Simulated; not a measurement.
# GeS: valence-band photoemission

What would valence photoemission of GeS look like, and what sets its shape?

From the literature, measured:
- Band energy, separation of the valence valley along Gamma-Y from the VBM (magnitude, approximate): 0.5 eV (ARPES, 27 eV photons; freshly cleaved single crystal; 93 K; read off the ARPES map at a single photon energy (27 eV); out-of-plane dispersion shifts the bands). “Unraveling electronic structure of GeS through ARPES and its correlation with anisotropic optical and transport behavior”, 2024, arxiv:2405.14817.

Main program and level: unnamed code; DFT, PBE, plane-wave PAW, default files, scalar-relativistic, in the first sound run; inputs show where later runs differ.

Most raw output is cut from this account.

## 1. The structure

It takes space group Pnma (No. 62, orthorhombic). Conventional cell: a = 10.481 Å, b = 3.646 Å, c = 4.299 Å, α = 90.00°, β = 90.00°, γ = 90.00°. Nearest to Ge lie 3 S at 2.44 to 2.45 Å. Nearest to S lie 3 Ge at 2.44 to 2.45 Å. Farther neighbours and most contacts between anions are not listed.

As a file:

```cif
data_structure
_symmetry_space_group_name_H-M 'Pnma'
_symmetry_Int_Tables_number 62
_cell_length_a 10.4810
_cell_length_b 3.6460
_cell_length_c 4.2990
_cell_angle_alpha 90.000
_cell_angle_beta 90.000
_cell_angle_gamma 90.000
_cell_volume 164.28
loop_
_atom_site_label
_atom_site_type_symbol
_atom_site_symmetry_multiplicity
_atom_site_Wyckoff_symbol
_atom_site_fract_x
_atom_site_fract_y
_atom_site_fract_z
_atom_site_occupancy
Ge1 Ge 4 c 0.87790 0.75000 0.87230 1
S1 S 4 c 0.15050 0.75000 0.49770 1
```

## 2. The base run

First the ground state, then the DOS by atom and shell, which the cross sections turn into spectra. The DOS is taken on a denser mesh than the density.

File input.yaml:

```yaml
crystal:
  lattice:
    - [10.481, 0.0, 0.0]
    - [0.0, 3.646, 0.0]
    - [0.0, 0.0, 4.299]
  atoms:
    - { symbol: Ge, position: [0.8779, 0.75, 0.8723] }
    - { symbol: Ge, position: [0.6221, 0.25, 0.3723] }
    - { symbol: Ge, position: [0.3779, 0.75, 0.6277] }
    - { symbol: Ge, position: [0.1221, 0.25, 0.1277] }
    - { symbol: S, position: [0.1505, 0.75, 0.4977] }
    - { symbol: S, position: [0.3495, 0.25, 0.9977] }
    - { symbol: S, position: [0.6505, 0.75, 0.0023] }
    - { symbol: S, position: [0.8495, 0.25, 0.5023] }
kpoints:
  mp_grid: { grid: [4, 6, 6] }
  band_path:
    path:
      - [0.0, 0.0, 0.0]
      - [0.5, 0.0, 0.0]
      - [0.5, 0.5, 0.0]
      - [0.0, 0.5, 0.0]
      - [0.0, 0.0, 0.0]
      - [0.0, 0.0, 0.5]
      - [0.5, 0.0, 0.5]
      - [0.5, 0.5, 0.5]
      - [0.0, 0.5, 0.5]
      - [0.0, 0.0, 0.5]
    npoints: 10
scf:
  occupations: { method: fermi_dirac, width: 0.02 }
  n_extra_bands: 20
hamiltonian:
  xc: pbe
  pseudopotentials: { kind: paw }
output:
  forces: true
  stress: true
  dos:
    projected: true
    de: 0.05
    e_range: [-36, 12]
    nscf_kmesh: { grid: [4, 12, 10] }
  fatbands: true
```

Started as:

```sh
> dft run input.yaml --threads 2 --pin off --max-ram 4096MiB --backend cpu --events-out ev --progress --plain --runs-dir out
```

The job ended after 54 s (2 threads of Arm Neoverse V2, shared host; peak memory 0.79 GiB; 1.8 min of CPU time).

This step gave:

```
free energy                                    : -20790.2683 eV
Fermi energy                                   : 8.134 eV
symmetry operations                            : 8
pressure                                       : 2.406 GPa
gap on the k-mesh                              : 1.129 eV
zero of energy                                 : valence-band maximum
share of occupied states in no projected shell : 0.0035 of the occupied states in the window
gap on the path                                : 1.125 eV
least direct gap on the path                   : 1.129 eV
valence top on path                            : 0.0037 eV
```

The electronic bands at the labelled points (eV, zero at the valence-band maximum; v1 is the highest filled band, c1 the lowest empty one):

| point | v4 | v3 | v2 | v1 | c1 | c2 | c3 | c4 |
| --- | --- | --- | --- | --- | --- | --- | --- | --- |
| Γ | -1.67 | -0.85 | -0.84 | 0.00 | 1.13 | 2.58 | 2.78 | 3.05 |
| halfway | -1.73 | -1.43 | -0.68 | -0.09 | 1.77 | 2.47 | 2.62 | 2.94 |
| X | -1.91 | -1.91 | -0.36 | -0.36 | 2.42 | 2.42 | 2.62 | 2.62 |
| halfway | -1.72 | -1.72 | -0.44 | -0.44 | 1.87 | 1.87 | 2.94 | 2.94 |
| S | -1.48 | -1.48 | -1.48 | -1.48 | 1.84 | 1.84 | 1.84 | 1.84 |
| halfway | -1.48 | -1.48 | -1.29 | -1.29 | 1.68 | 1.68 | 1.72 | 1.72 |
| Y | -1.45 | -1.45 | -1.11 | -1.11 | 1.56 | 1.56 | 1.60 | 1.60 |
| halfway | -1.86 | -0.80 | -0.59 | -0.34 | 1.55 | 1.59 | 2.35 | 2.99 |
| Γ | -1.67 | -0.85 | -0.84 | 0.00 | 1.13 | 2.58 | 2.78 | 3.05 |
| halfway | -1.61 | -1.04 | -0.26 | -0.08 | 1.53 | 1.90 | 2.46 | 2.80 |
| Z | -0.95 | -0.95 | -0.18 | -0.18 | 1.73 | 1.73 | 2.61 | 2.61 |
| halfway | -0.81 | -0.81 | -0.20 | -0.20 | 1.71 | 1.71 | 2.52 | 2.52 |
| U | -0.73 | -0.73 | -0.21 | -0.21 | 1.71 | 1.71 | 2.47 | 2.47 |
| halfway | -1.48 | -1.48 | -1.16 | -1.16 | 3.00 | 3.00 | 3.66 | 3.66 |
| R | -1.44 | -1.44 | -1.44 | -1.44 | 2.84 | 2.84 | 2.84 | 2.84 |
| halfway | -1.87 | -1.87 | -1.32 | -1.32 | 2.94 | 2.94 | 3.13 | 3.13 |
| T | -2.17 | -2.17 | -1.38 | -1.38 | 3.16 | 3.16 | 3.33 | 3.33 |
| halfway | -1.51 | -1.51 | -0.67 | -0.67 | 2.08 | 2.08 | 3.58 | 3.58 |
| Z | -0.95 | -0.95 | -0.18 | -0.18 | 1.73 | 1.73 | 2.61 | 2.61 |

Of the projections kept (Ge s, Ge p, S s, S p, not projected), the largest for each band there; the rest of the weight can lie on other orbitals:

| point | v4 | v3 | v2 | v1 | c1 | c2 | c3 | c4 |
| --- | --- | --- | --- | --- | --- | --- | --- | --- |
| Γ | S p 0.83 | S p 0.60 | S p 0.71 | S p 0.65 | Ge p 0.68 | Ge p 0.50 | Ge p 0.41 | Ge p 0.62 |
| X | S p 0.81 | S p 0.81 | S p 0.70 | S p 0.70 | Ge p 0.55 | Ge p 0.55 | Ge p 0.43 | Ge p 0.43 |
| S | Ge p 0.36 | Ge p 0.36 | Ge p 0.36 | Ge p 0.36 | Ge p 0.48 | Ge p 0.48 | Ge p 0.48 | Ge p 0.48 |
| Y | S p 0.39 | S p 0.39 | S p 0.46 | S p 0.46 | Ge p 0.57 | Ge p 0.57 | Ge p 0.41 | Ge p 0.41 |
| Γ | S p 0.83 | S p 0.60 | S p 0.71 | S p 0.65 | Ge p 0.68 | Ge p 0.50 | Ge p 0.41 | Ge p 0.62 |
| Z | S p 0.44 | S p 0.44 | S p 0.48 | S p 0.48 | Ge p 0.61 | Ge p 0.61 | Ge p 0.51 | Ge p 0.51 |

The DOS has structure finer than the step of the table below, so its rows give means over 2 eV, whole bins alone (the curve runs from -25.9 to 8.45 eV). Peaks (eV: height): total -24.4: 400; S 3p -3.6: 3.71, -2.8: 4.21, -2.3: 5.41, -1.2: 3.80; Ge 4p -4.1: 1.61, -1.2: 1.64, 2.7: 4.10, 3.5: 4.07; Ge 4s -13.0: 0.470, -8.2: 3.20, -7.5: 1.87, -0.6: 1.17; S 3s -12.6: 8.12.

DOS against E, zero at the valence-band maximum; means over each step; values in states/eV/cell:

| E (eV) | total | S 3p | Ge 4p | Ge 4s | S 3s | Ge 3d |
| --- | --- | --- | --- | --- | --- | --- |
| -24 | 20.0 | 0.00734 | 0.00140 | 1.4e-4 | 0.00490 | 20.0 |
| -22 | 0 | 0 | 0 | 0 | 0 | 0 |
| -20 | 0 | 0 | 0 | 0 | 0 | 0 |
| -18 | 0 | 0 | 0 | 0 | 0 | 0 |
| -16 | 0 | 0 | 0 | 0 | 0 | 0 |
| -14 | 1.84 | 0.0492 | 0.324 | 0.283 | 1.18 | 0.00136 |
| -12 | 2.16 | 0.0271 | 0.315 | 0.118 | 1.69 | 0.00381 |
| -10 | 0 | 0 | 0 | 0 | 0 | 0 |
| -8 | 3.22 | 0.987 | 0.180 | 1.79 | 0.248 | 9.0e-4 |
| -6 | 1.14 | 0.422 | 0.199 | 0.362 | 0.148 | 4.1e-4 |
| -4 | 4.68 | 2.95 | 1.41 | 0.189 | 0.0958 | 0.00275 |
| -2 | 5.24 | 3.45 | 1.19 | 0.447 | 0.0764 | 0.00269 |
| 0 | 1.73 | 0.975 | 0.317 | 0.394 | 0.0173 | 4.1e-4 |
| 2 | 3.52 | 0.719 | 2.07 | 0.202 | 0.253 | 5.9e-4 |
| 4 | 5.72 | 1.31 | 3.42 | 0.108 | 0.161 | 7.2e-4 |
| 6 | 3.19 | 0.678 | 1.51 | 0.0439 | 0.0667 | 0 |

Sums over each group's atoms; a table of it gives point samples, which can step over narrow peaks. The DOS of the group by E, zero at the valence-band maximum; values in states/eV:

| E (eV) | S5: S 3p | Ge1: Ge 4p | Ge1: Ge 4s | S5: S 3s | Ge1: Ge 3d |
| --- | --- | --- | --- | --- | --- |
| -16 | 0 | 0 | 0 | 0 | 0 |
| -14 | 0.0651 | 0.393 | 0.414 | 1.32 | 8.3e-4 |
| -12 | 0 | 0 | 0 | 0 | 0 |
| -10 | 0 | 0 | 0 | 0 | 0 |
| -8 | 1.46 | 0.260 | 2.78 | 0.339 | 0.00123 |
| -6 | 0.220 | 0.0786 | 0.355 | 0.153 | 2.6e-4 |
| -4 | 3.31 | 1.61 | 0.176 | 0.101 | 0.00325 |
| -2 | 3.35 | 0.929 | 0.295 | 0.0408 | 0.00285 |
| 0 | 0.155 | 0.0260 | 0.0551 | 0.00198 | 0 |
| 2 | 0.859 | 2.41 | 0.340 | 0.349 | 7.4e-4 |
| 4 | 1.14 | 3.36 | 0.0755 | 0.142 | 6.5e-4 |
| 6 | 0.746 | 1.64 | 0.0468 | 0.0785 | 2.6e-4 |
| 8 | 0.185 | 0.422 | 0.0158 | 0.0226 | 0 |

Simulated valence spectra by photon energy, shown to 13 eV, since a deeper line would dwarf them at some energies; the 100 % can be that line's tail at the edge; this run's widths, added to any smearing of the DOS itself: Gaussian 0.1 eV, Lorentzian 0.2 eV plus 0.08 an eV of depth. The intensity by binding energy, zero at the valence-band maximum; values in % of the maximum within 13 eV:

| binding energy (eV) | 21.2 eV | 40.8 eV | 150 eV | 1486.7 eV | 5950 eV |
| --- | --- | --- | --- | --- | --- |
| -1 | 2.70 | 3.56 | 7.40 | 4.58 | 2.93 |
| 0 | 16.5 | 18.9 | 22.2 | 19.0 | 17.4 |
| 1 | 73.6 | 78.3 | 76.7 | 73.5 | 67.0 |
| 2 | 87.2 | 87.8 | 87.9 | 67.1 | 45.5 |
| 3 | 89.2 | 88.4 | 88.2 | 66.9 | 41.7 |
| 4 | 78.2 | 77.1 | 76.9 | 62.0 | 40.3 |
| 5 | 44.2 | 46.0 | 48.3 | 42.8 | 32.4 |
| 6 | 13.2 | 21.4 | 26.8 | 29.6 | 32.3 |
| 7 | 15.3 | 30.0 | 35.5 | 45.5 | 56.4 |
| 8 | 22.8 | 45.4 | 50.7 | 72.9 | 98.1 |
| 9 | 9.19 | 20.1 | 29.2 | 33.6 | 41.0 |
| 10 | 2.50 | 9.40 | 20.9 | 17.0 | 15.3 |
| 11 | 1.27 | 12.0 | 24.5 | 21.3 | 18.0 |
| 12 | - | 32.7 | 42.7 | 53.0 | 50.4 |

Maxima picked by a test of local sharpness, so broad peaks and shoulders can be missing; peaks within 0.45 eV of a curve's cut are left out. Valence peaks, by row:

| photon energy (eV) | binding energy (eV) | height (% of the maximum within 13 eV) | main shell | its share (%) |
| --- | --- | --- | --- | --- |
| 21.2 | 8.076 | 22.97 | S 3p | 87.86 |
| 21.2 | 3.576 | 84.26 | S 3p | 77.58 |
| 21.2 | 2.276 | 100 | S 3p | 83.53 |
| 21.2 | 1.126 | 77.93 | S 3p | 77.83 |
| 40.8 | 24.38 | 286.2 | Ge 3d | 99.81 |
| 40.8 | 12.78 | 63.55 | S 3s | 83.79 |
| 40.8 | 8.076 | 45.82 | S 3p | 44.44 |
| 40.8 | 3.526 | 83.17 | S 3p | 79.34 |
| 40.8 | 2.276 | 100 | S 3p | 84.17 |
| 40.8 | 1.126 | 82.32 | S 3p | 74.24 |
| 150 | 24.38 | 2565 | Ge 3d | 99.98 |
| 150 | 12.83 | 68.59 | S 3s | 58.55 |
| 150 | 8.126 | 51.22 | S 3p | 39.86 |
| 150 | 3.526 | 82.89 | S 3p | 79.94 |
| 150 | 2.276 | 100 | S 3p | 84.51 |
| 150 | 1.126 | 80.38 | S 3p | 76.34 |
| 1487 | 24.38 | 977.8 | Ge 3d | 99.93 |
| 1487 | 12.78 | 100 | S 3s | 77.4 |
| 1487 | 8.126 | 73.76 | Ge 4s | 63.52 |
| 1487 | 3.576 | 65.2 | S 3p | 51.06 |
| 1487 | 2.276 | 72.79 | S 3p | 58.45 |
| 1487 | 1.126 | 76.49 | S 3p | 40.38 |
| 5950 | 24.38 | 174.1 | Ge 3d | 99.58 |
| 5950 | 12.78 | 100 | S 3s | 81.19 |
| 5950 | 8.126 | 99.68 | Ge 4s | 83.62 |
| 5950 | 3.626 | 41.68 | Ge 4p | 36.5 |
| 5950 | 2.826 | 42.26 | Ge 4p | 33.29 |
| 5950 | 1.076 | 68.57 | Ge 4s | 60.41 |

Shapes are the site's partial DOS without matrix elements, which overweights lines from ligand s bands. Table of intensity by emission energy less the core level's binding energy, zero at the valence-band maximum; read off at these points; 7 of 10 lines; values in % of the unpolarised maximum:

| emission energy less the core level's binding energy (eV) | Ge K-beta valence | Ge K-beta valence, E along x | Ge K-beta valence, E along y | Ge K-beta valence, E along z | Ge L3-N1 | S K-beta | S K-beta, E along x |
| --- | --- | --- | --- | --- | --- | --- | --- |
| -25.0 | 1.04 | 1.06 | 1.05 | 1.01 | 0.481 | 0.266 | 0.261 |
| -24.0 | 1.18 | 1.20 | 1.19 | 1.15 | 0.552 | 0.297 | 0.291 |
| -23.0 | 1.35 | 1.37 | 1.36 | 1.31 | 0.638 | 0.276 | 0.271 |
| -22.0 | 1.57 | 1.59 | 1.58 | 1.53 | 0.750 | 0.276 | 0.273 |
| -21.0 | 1.86 | 1.89 | 1.89 | 1.82 | 0.901 | 0.299 | 0.295 |
| -20.0 | 2.28 | 2.31 | 2.32 | 2.22 | 1.11 | 0.336 | 0.332 |
| -19.0 | 2.90 | 2.93 | 2.94 | 2.81 | 1.41 | 0.389 | 0.384 |
| -18.0 | 3.85 | 3.89 | 3.91 | 3.74 | 1.90 | 0.462 | 0.455 |
| -17.0 | 5.46 | 5.54 | 5.54 | 5.30 | 2.77 | 0.569 | 0.561 |
| -16.0 | 8.48 | 8.65 | 8.56 | 8.25 | 4.66 | 0.751 | 0.740 |
| -15.0 | 14.3 | 14.5 | 14.5 | 13.9 | 9.52 | 1.15 | 1.13 |
| -14.0 | 22.9 | 22.4 | 24.0 | 22.2 | 17.1 | 1.90 | 1.84 |
| -13.0 | 27.7 | 25.9 | 31.2 | 26.0 | 18.7 | 2.40 | 2.28 |
| -12.0 | 22.7 | 21.0 | 26.4 | 20.6 | 13.6 | 2.26 | 2.18 |
| -11.0 | 15.9 | 15.2 | 17.8 | 14.6 | 12.6 | 2.73 | 2.63 |
| -10.0 | 14.1 | 14.3 | 14.7 | 13.3 | 22.1 | 4.96 | 4.77 |
| -9.0 | 17.0 | 18.2 | 16.7 | 16.3 | 60.2 | 13.7 | 13.0 |
| -8.0 | 22.3 | 24.3 | 21.4 | 21.2 | 99.9 | 24.5 | 22.7 |
| -7.0 | 28.2 | 30.6 | 27.2 | 26.8 | 70.2 | 20.5 | 20.0 |
| -6.0 | 42.4 | 44.1 | 42.6 | 40.5 | 39.3 | 20.7 | 21.2 |
| -5.0 | 71.0 | 69.8 | 74.9 | 68.3 | 24.9 | 45.7 | 45.6 |
| -4.0 | 95.1 | 89.7 | 103 | 93.2 | 20.9 | 77.9 | 74.1 |
| -3.6 | 99.0 | 92.8 | 106 | 98.7 | 20.8 | 86.2 | 81.5 |
| -3.3 | 100.0 | 94.3 | 104 | 101 | 21.1 | 91.1 | 86.9 |
| -3.0 | 99.5 | 95.5 | 100 | 103 | 21.9 | 95.6 | 92.5 |
| -2.8 | 98.7 | 96.5 | 96.4 | 103 | 22.9 | 98.2 | 95.9 |
| -2.0 | 91.9 | 102 | 73.4 | 100 | 33.5 | 92.8 | 93.5 |
| -1.7 | 88.0 | 103 | 63.7 | 97.0 | 39.9 | 84.9 | 88.3 |
| -1.0 | 73.8 | 95.6 | 43.4 | 82.4 | 50.9 | 70.5 | 82.5 |
| 0.0 | 42.7 | 57.4 | 23.2 | 47.5 | 29.0 | 30.7 | 37.5 |
| 1.0 | 20.9 | 27.0 | 12.8 | 22.9 | 7.45 | 7.30 | 8.34 |

The spectra weight each projected shell by its atomic cross section (Dirac–Hartree–Slater) and angular factor, for unpolarised light with the analyser at 45° from the beam. Broadening, on top of any smearing of the DOS itself: a Gaussian of 0.1 eV and a Lorentzian of 0.2 eV plus 0.08 times the binding energy (full widths), Fermi edge at 77 K. Curves are cut 10 eV under the photon energy, above any shell that the free atom's threshold puts out of reach, or at the lower edge of the window: 11.2 eV at 21.2 eV, 25.9 eV at 40.8 eV, 25.9 eV at 150 eV, 25.9 eV at 1486.7 eV and 25.9 eV at 5950 eV. Dipole terms alone, which is rough above 3 keV; no background, satellites or final-state effects.

Share of each shell in the spectrum's area (%), by photon energy:

| shell | 21.2 eV | 40.8 eV | 150 eV | 1486.7 eV | 5950 eV |
| --- | --- | --- | --- | --- | --- |
| Ge 4s | 0.1 | 4.1 | 0.6 | 5.0 | 26.2 |
| Ge 4p | 20.2 | 4.3 | 0.4 | 2.8 | 6.8 |
| Ge 3d | 0.0 | 57.7 | 93.3 | 81.0 | 42.6 |
| S 3s | 0.0 | 10.6 | 1.4 | 6.3 | 19.6 |
| S 3p | 79.7 | 23.4 | 4.2 | 4.8 | 4.7 |

Cross sections used, in Mb an electron:

| shell | 21.2 eV | 40.8 eV | 150 eV | 1486.7 eV | 5950 eV |
| --- | --- | --- | --- | --- | --- |
| Ge 4s | 0.0022 | 0.078 | 0.028 | 7.4e-4 | 4.3e-5 |
| Ge 4p | 0.73 | 0.064 | 0.012 | 3.6e-4 | 8.9e-6 |
| Ge 3d | - | 0.17 | 0.63 | 0.0019 | 1.0e-5 |
| S 3s | - | 0.21 | 0.067 | 9.8e-4 | 3.4e-5 |
| S 3p | 1.1 | 0.14 | 0.071 | 2.5e-4 | 2.5e-6 |

At this level the gap is 1.13 eV on the path.

## 3. With spin–orbit coupling

This step: DFT, PBE, plane-wave PAW, default files, with spin-orbit coupling.

Spin–orbit coupling splits and shifts levels of heavy atoms, so the bands are solved again with spinors.

Edit input.yaml of step 2 so:

```diff
@@ -31,6 +31,6 @@
   occupations: { method: fermi_dirac, width: 0.02 }
-  n_extra_bands: 20
+  n_extra_bands: 40
 hamiltonian:
   xc: pbe
-  pseudopotentials: { kind: paw }
+  pseudopotentials: { kind: paw_fr }
 output:
@@ -43,2 +43,6 @@
     nscf_kmesh: { grid: [4, 12, 10] }
+    method: { smearing: { sigma: 0.08, scheme: gaussian } }
   fatbands: true
+magnetization:
+  noncollinear: true
+  spin_orbit: true
```

Wall time 12 min (2 threads); peak memory 2.4 GiB.

The run was cut off at the time limit after its SCF cycle had converged; no result of it is taken.

[end of part 1 of 2]

[Logs are printed without paths, hosts, clocks, repeated set-up lines and the standing remarks that a program may print on its own settings, such as how far it seeks lower states.]

[Hosts, paths, dates, database ids (printed as entryN), source tags and the programs' standing remarks are cut or masked in the printed files.]

[Maps of the electrostatic potential energy from the program leave out the sawtooth potential of an applied field or a dipole correction, so their vacuum need not be flat; work functions include it.]

[Peak lists hold at most the 14 tallest peaks of each spectrum; further lines can be left out.]
